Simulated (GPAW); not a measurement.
## NaNiO2: which magnetic order is lowest

Wanted: the moments of NaNiO2 and the energy of each order that was tried.

Method: PBE with U = 6 eV on Ni d; plane waves with GPAW's PAW setups, scalar-relativistic, in GPAW 26.7.0.

Experimental background.

“Ordering and Spin Waves in NaNiO2 : A Stacked Quantum Ferromagnet” (2004, arxiv:cond-mat/0409727) reports for NaNiO2, monoclinic Jahn-Teller distorted layered structure, by neutron diffraction (30 g polycrystalline, solid-state synthesis in O2): moment (ordered moment per Ni, approximate) about 1 μB [only stated as consistent with modelling of very weak magnetic Bragg peaks; no refined …].

### Step 1. Starting point

The structure is monoclinic, space group C2/m (No. 12). Conventional cell: a = 5.330 Å, b = 2.860 Å, c = 5.590 Å, α = 90.00°, β = 110.50°, γ = 90.00°. Nearest to Na lie 6 O at 2.29 to 2.34 Å. Nearest to Ni lie 6 O at 1.95 to 2.17 Å. Nearest to O lie 3 Ni at 1.95 to 2.17 Å and 3 Na at 2.29 to 2.34 Å. Farther neighbours and most contacts between anions are not listed.

As a file:

```cif
data_structure
_symmetry_space_group_name_H-M 'P 1'
_symmetry_Int_Tables_number 1
_cell_length_a 3.0244
_cell_length_b 3.0244
_cell_length_c 5.5900
_cell_angle_alpha 107.974
_cell_angle_beta 107.974
_cell_angle_gamma 56.435
_cell_volume 39.91
loop_
_atom_site_label
_atom_site_type_symbol
_atom_site_fract_x
_atom_site_fract_y
_atom_site_fract_z
_atom_site_occupancy
Na1 Na 0.50000 0.50000 0.50000 1
Ni2 Ni 0.00000 0.00000 0.00000 1
O3 O 0.27800 0.27800 0.79500 1
O4 O 0.72200 0.72200 0.20500 1
```

### Step 2. Order 1, typed as ferro +

The parallel start comes first: it fits the smallest cell, keeps the most symmetry and shows whether parallel moments form. A Hubbard term is added for the open shell, at a value in common use.

order1.py

```python
import json
import numpy as np
from ase import Atoms
from ase.parallel import paropen, parprint
from gpaw import GPAW

atoms = Atoms(['Na', 'Ni', 'O', 'O'],
    cell=[[2.665, -1.43, 0.0],
         [2.665, 1.43, 0.0],
         [-1.95765926, 0.0, 5.23599754]],
    scaled_positions=[[0.5, 0.5, 0.5],
         [0.0, 0.0, 0.0],
         [0.278, 0.278, 0.795],
         [0.722, 0.722, 0.205]],
    pbc=True,
    magmoms=[0.0, 2.0, 0.0, 0.0])
atoms.calc = GPAW(mode={'name': 'pw', 'ecut': 700},
    xc='PBE',
    kpts={'size': (10, 10, 4), 'gamma': True},
    occupations={'name': 'fermi-dirac', 'width': 0.05},
    convergence={'density': 1e-05, 'energy': 1e-05},
    maxiter=200,
    setups={'Ni': ':d,6.0'},
    symmetry={'tolerance': 1e-4},
    txt='order1.txt')
e = atoms.get_potential_energy(force_consistent=True)
res = {'free_energy': e, 'energy_sigma0': atoms.get_potential_energy(), 'fermi_energy': atoms.calc.get_fermi_level()}
res['moments'] = atoms.get_magnetic_moments().tolist()
res['total'] = atoms.get_magnetic_moment()
parprint('site moments (muB):', np.round(res['moments'], 3))
parprint(f"total moment: {res['total']:.3f} muB")
parprint(f'free energy: {e:.6f} eV')
atoms.calc.write('order1.gpw')
with paropen('results.json', 'w') as f:
    json.dump(res, f)
```

On the command line:

```sh
> OMP_NUM_THREADS=1 mpirun -n 4 gpaw python order1.py > order1.log
```

Output:

```text
site moments (muB): [-0.     1.266 -0.074 -0.074]
total moment: 1.000 muB
free energy: -21.452924 eV

--- order1.txt ---
Input parameters:
  mode=PW(ecut=700),
  convergence={'density': 1e-05, 'energy': 1e-05},
  kpts=MonkhorstPack(size=(10, 10, 4), gamma=True),
  maxiter=200,
  occupations=Occupations(name='fermi-dirac', width=0.05),
  setups={'Ni': ':d,6.0'},
  symmetry=Symmetry(tolerance=0.0001),
  xc=XC(name='PBE')

Diagonalizing LCAO Hamiltonian
Converting LCAO to pw mode

       O

           Na

               O

       Ni

Atoms  # Å, Bohr magnetons
|   | symbol |         x |         y |        z |    initial magnetic moments |
|---|--------|-----------|-----------|----------|-----------------------------|
| 0 |     Na |  1.686170 |  0.000000 | 2.617999 | ( 0.0000,  0.0000,  0.0000) |
| 1 |     Ni |  0.000000 |  0.000000 | 0.000000 | ( 0.0000,  0.0000,  2.0000) |
| 2 |      O | -0.074599 |  0.000000 | 4.162618 | ( 0.0000,  0.0000,  0.0000) |
| 3 |      O |  3.446940 | -0.000000 | 1.073379 | ( 0.0000,  0.0000,  0.0000) |

Unit cell  # Å
| periodic |         x |         y |        z |  lengths |     angles |
|----------|-----------|-----------|----------|----------|------------|
|      yes |  2.665000 | -1.430000 | 0.000000 | 3.024421 | 107.974207 |
|      yes |  2.665000 |  1.430000 | 0.000000 | 3.024421 | 107.974207 |
|      yes | -1.957659 |  0.000000 | 5.235998 | 5.590000 |  56.434712 |

Number of symmetries: 4

BZ-sampling:
  Number of BZ points: 400
  Number of IBZ points: 117

  Monkhorst-Pack size: [10, 10, 4]
  Monkhorst-Pack shift: [0.05, 0.05, 0.125]

K-points  # in reciprocal-cell coordinates
|     |                                coordinates |     weight |
|-----|--------------------------------------------|------------|
|   0 | (  0.00000000,   0.00000000,   0.00000000) | 0.00250000 |
|   1 | (  0.00000000,   0.00000000,   0.25000000) | 0.00500000 |
|   2 | (  0.00000000,   0.00000000,   0.50000000) | 0.00250000 |
|   3 | (  0.10000000,  -0.10000000,   0.00000000) | 0.00500000 |
|   4 | (  0.10000000,  -0.10000000,   0.25000000) | 0.01000000 |
|   5 | (  0.10000000,  -0.10000000,   0.50000000) | 0.00500000 |
|   6 | (  0.10000000,   0.00000000,  -0.25000000) | 0.01000000 |
|   7 | (  0.10000000,   0.00000000,   0.00000000) | 0.01000000 |
|   8 | (  0.10000000,   0.00000000,   0.25000000) | 0.01000000 |
|   9 | (  0.10000000,   0.00000000,   0.50000000) | 0.01000000 |
| ... |                                            |            |
| 116 | (  0.50000000,   0.50000000,   0.50000000) | 0.00250000 |

Plane wave coefficients: 1699
Cutoff: 700.0 eV

Spin-components: 2 (collinear spins)
Bands:           27
Projectors:      21
Spin-degeneracy: 1
Datatype:        complex128

Parallelization:
  kpt:    4
  domain: 1
  band:   1

Density:
  Valence electrons: 35.0
  Components: 2
  Grid points: [20 20 35]
  Charge: 0.0  # |e|

Potential:
  Grid points: [20 20 35]

species:
  Na:
    name:    Sodium
    Z:       11.0
    valence: 7
    core:    4
    charge:  0.0  # [|e|]
    compensation charges:
      type: gauss
      rc: 0.37  # [Å]
      lmax: 2
    cutoffs:
      filter: 2.17  # [Å]
      core: 2.59  # [Å]
    projectors
    | kind |    occ | energy [eV] | rcut [Å] |
    |------|--------|-------------|----------|
    |   3s |  1.000 |      -2.744 |    1.201 |
    |   2p |  6.000 |     -28.672 |    1.217 |
    |   3p |  0.000 |      -0.743 |    1.217 |
    |    s |        |      24.468 |    1.201 |
    |    d |        |       0.000 |    1.238 |

    Using partial waves for Na as LCAO basis

  Ni:
    name:    Nickel
    Z:       28.0
    valence: 16
    core:    12
    charge:  0.0  # [|e|]
    Hubbard: {U: 6.0,  # eV
              l: 2,
              scale: True}
    compensation charges:
      type: gauss
      rc: 0.36  # [Å]
      lmax: 2
    cutoffs:
      filter: 2.14  # [Å]
      core: 1.98  # [Å]
    projectors
    | kind |    occ | energy [eV] | rcut [Å] |
    |------|--------|-------------|----------|
    |   4s |  2.000 |      -5.642 |    1.164 |
    |   3p |  6.000 |     -71.394 |    1.207 |
    |   4p |  0.000 |      -1.226 |    1.207 |
    |   3d |  8.000 |      -8.875 |    1.138 |
    |    s |        |      21.570 |    1.164 |
    |    d |        |      18.337 |    1.138 |

    Using partial waves for Ni as LCAO basis

  O:
    name:    Oxygen
    Z:       8.0
    valence: 6
    core:    2
    charge:  0.0  # [|e|]
    compensation charges:
      type: gauss
      rc: 0.21  # [Å]
      lmax: 2
    cutoffs:
      filter: 1.17  # [Å]
      core: 0.83  # [Å]
    projectors
    | kind |    occ | energy [eV] | rcut [Å] |
    |------|--------|-------------|----------|
    |   2s |  2.000 |     -23.961 |    0.688 |
    |   2p |  4.000 |      -9.029 |    0.598 |
    |    s |        |       3.251 |    0.688 |
    |    p |        |      18.182 |    0.598 |
    |    d |        |       0.000 |    0.619 |

    Using partial waves for O as LCAO basis

Reference energy: -49868.313547  # eV

eigensolver:
  PPCG
  Converge bands: occupied
  niter=2

density mixing:
  MSR1-Mixer
  Pratt-step length: 0.05
  Maximum mixing coefficient: 0.75
  Old densities: 10
  SVD Regularization: 0.005
  Good broyden scale: 1.0
  Trust region scale: 1.0
  Backstep threshold: 4.0
  History deletion threshold: 6.0
  Fourier metric: weight=20.0, sigma=0.015

occupation numbers:
  Fermi-Dirac:
    width: 0.0500  # eV

poisson solver:
  ecut: 5600.0  # eV

xc functional:
  name: PBE with 2 nearest neighbor stencil

convergence criteria:
- Maximum integral of absolute [dens]ity change: 1e-05 electrons / valence electron
- Maximum [total energy] change in last 3 cyles: 1e-05 eV / valence electron
- Maximum integral of absolute [eigenst]ate change: 4e-08 eV^2 / valence electron
maximum number of iterations: 200

SCF iterations
|iter     |      energy | eigst |  dens |  magmom |
|---------|-------------|-------|-------|---------|
|iter:   1|       0s |  -20.967971 | +0.15 |       |  +2.0029|
|iter:   2|       2s |  -20.213710 | -1.82 | -0.90 |  +2.0528|
|iter:   3|       4s |  -19.814284 | -1.26 | -0.97 |  +2.3706|
|iter:   4|       6s |  -20.096646 | -2.23 | -1.22 |  +2.1837|
|iter:   5|       7s |  -20.301350 | -2.32 | -1.34 |  +2.2194|
|iter:   6|       9s |  -20.789388 | -2.41 | -1.65 |  +1.9834|
|iter:   7|      11s |  -21.167664 | -3.05 | -1.46 |  +1.5666|
|iter:   8|      13s |  -21.379354 | -2.32 | -1.67 |  +0.8543|
|iter:   9|      14s |  -21.403821 | -3.14 | -1.85 |  +1.1756|
|iter:  10|      16s |  -21.440916 | -3.71 | -2.10 |  +1.0404|
|iter:  11|      18s |  -21.448700 | -4.27 | -2.60 |  +1.0033|
|iter:  12|      19s |  -21.451025 | -4.46 | -2.80 |  +1.0307|
|iter:  13|      21s |  -21.451822 | -4.96 | -2.79 |  +1.0216|
|iter:  14|      23s |  -21.452271 | -5.41 | -3.02 |  +0.9945|
|iter:  15|      25s |  -21.452320 | -6.44 | -3.47 |  +0.9957|
|iter:  16|      26s |  -21.452358c| -6.32 | -3.64 |  +0.9995|
|iter:  17|      28s |  -21.452376c| -6.99 | -4.15 |  +0.9999|
|iter:  18|      30s |  -21.452383c| -7.41c| -4.38 |  +0.9999|
|iter:  19|      32s |  -21.452387c| -8.10c| -4.73 |  +1.0000|
|iter:  20|      32s |  -21.452387c| -7.64c| -5.11c|  +1.0000|

Converged in 20 steps
Energy contributions relative to reference atoms: (reference = -49868.313547)

Energy contributions:
  Kinetic:          39.605384
  Coulomb:         -35.052996
  Zero:              0.370004
  External:          0.000000
  Xc:              -26.374242
  Entropy:          -0.001074
  Spinorbit:         0.000000
  ----------------------------
  Free energy:     -21.452924
  Extrapolated:    -21.452387

dipole moment: (-6.932914, 0.000000, -10.764251)  # |e|*Ang

Total magnetic moment: (0.000000, 0.000000, 0.999994)

Local magnetic moments
|        x |        y |         z |
|----------|----------|-----------|
| 0.000000 | 0.000000 | -0.000133 |  # Na   0
| 0.000000 | 0.000000 |  1.266066 |  # Ni   1
| 0.000000 | 0.000000 | -0.074400 |  # O    2
| 0.000000 | 0.000000 | -0.074400 |  # O    3

Fermi level: 4.357
Eigenvalues  # (at kpt = [0.000, 0.000, 0.000])
| band index |      eig [eV] | occ [0-1] |      eig [eV] | occ [0-1] |
|------------|---------------|-----------|---------------|-----------|
|          0 |       -60.068 |     1.000 |       -58.644 |     1.000 |
|        ... |               |           |               |           |
|         10 |        -1.217 |     1.000 |         0.133 |     1.000 |
|         11 |        -0.653 |     1.000 |         1.416 |     1.000 |
|         12 |        -0.172 |     1.000 |         1.755 |     1.000 |
|         13 |         1.457 |     1.000 |         2.499 |     1.000 |
|         14 |         3.183 |     1.000 |         2.873 |     1.000 |
|         15 |         3.370 |     1.000 |         3.101 |     1.000 |
|         16 |         3.450 |     1.000 |         3.443 |     1.000 |
|         17 |         4.241 |     0.910 |         7.627 |     0.000 |
|         18 |         5.410 |     0.000 |         7.741 |     0.000 |
|         19 |         8.805 |     0.000 |         9.086 |     0.000 |
|         20 |        12.573 |     0.000 |        12.615 |     0.000 |
|         21 |        14.845 |     0.000 |        14.893 |     0.000 |
|         22 |        20.218 |     0.000 |        20.413 |     0.000 |
|         23 |        21.968 |     0.000 |        21.984 |     0.000 |
|         24 |        22.468 |     0.000 |        22.605 |     0.000 |
|        ... |               |           |               |           |
|         26 |        23.139 |     0.000 |        23.138 |     0.000 |

Gap: 0.147 eV
Transition (v -> c):
  (s=0, k=2, n=17, [0.00, 0.00, 0.50]) -> (s=0, k=20, n=18, [0.20, -0.10, 0.50])
Direct/indirect transitions are different
Direct gap: 0.440 eV
Transition at: (s=0, k=5, n=17, [0.10, -0.10, 0.50])
```

Wall time 39 s (4 MPI ranks of AMD EPYC 9R45, shared host); peak memory 0.98 GiB; 2.6 min of CPU time.

Spin moment in the augmentation sphere by atom:

```tsv
atom	spin moment in the augmentation sphere (μB)
Na1	0.00
Ni2	1.27
O3	-0.07
O4	-0.07
```

Read from the output:

| Property | Result |
| --- | --- |
| magnetization | 1.0000 μB |
| final state | ferromagnetic |

After 20 cycles the largest moment stands at 1.27 μB.

(Part 1 of 2 ends here.)

[Logs and program files are shortened in this print: banners, set-up blocks, solver, clock and traceback lines can be left out without a mark of their own.]

[Logs are printed without paths, hosts, clocks, repeated set-up lines and the standing remarks that a program may print on its own settings, such as how far it seeks lower states.]

[Hosts, paths, dates, database ids (printed as entryN), source tags and the programs' standing remarks are cut or masked in the printed files.]

[Where a cell is said to come from a database of computed structures, the database is the Materials Project.]
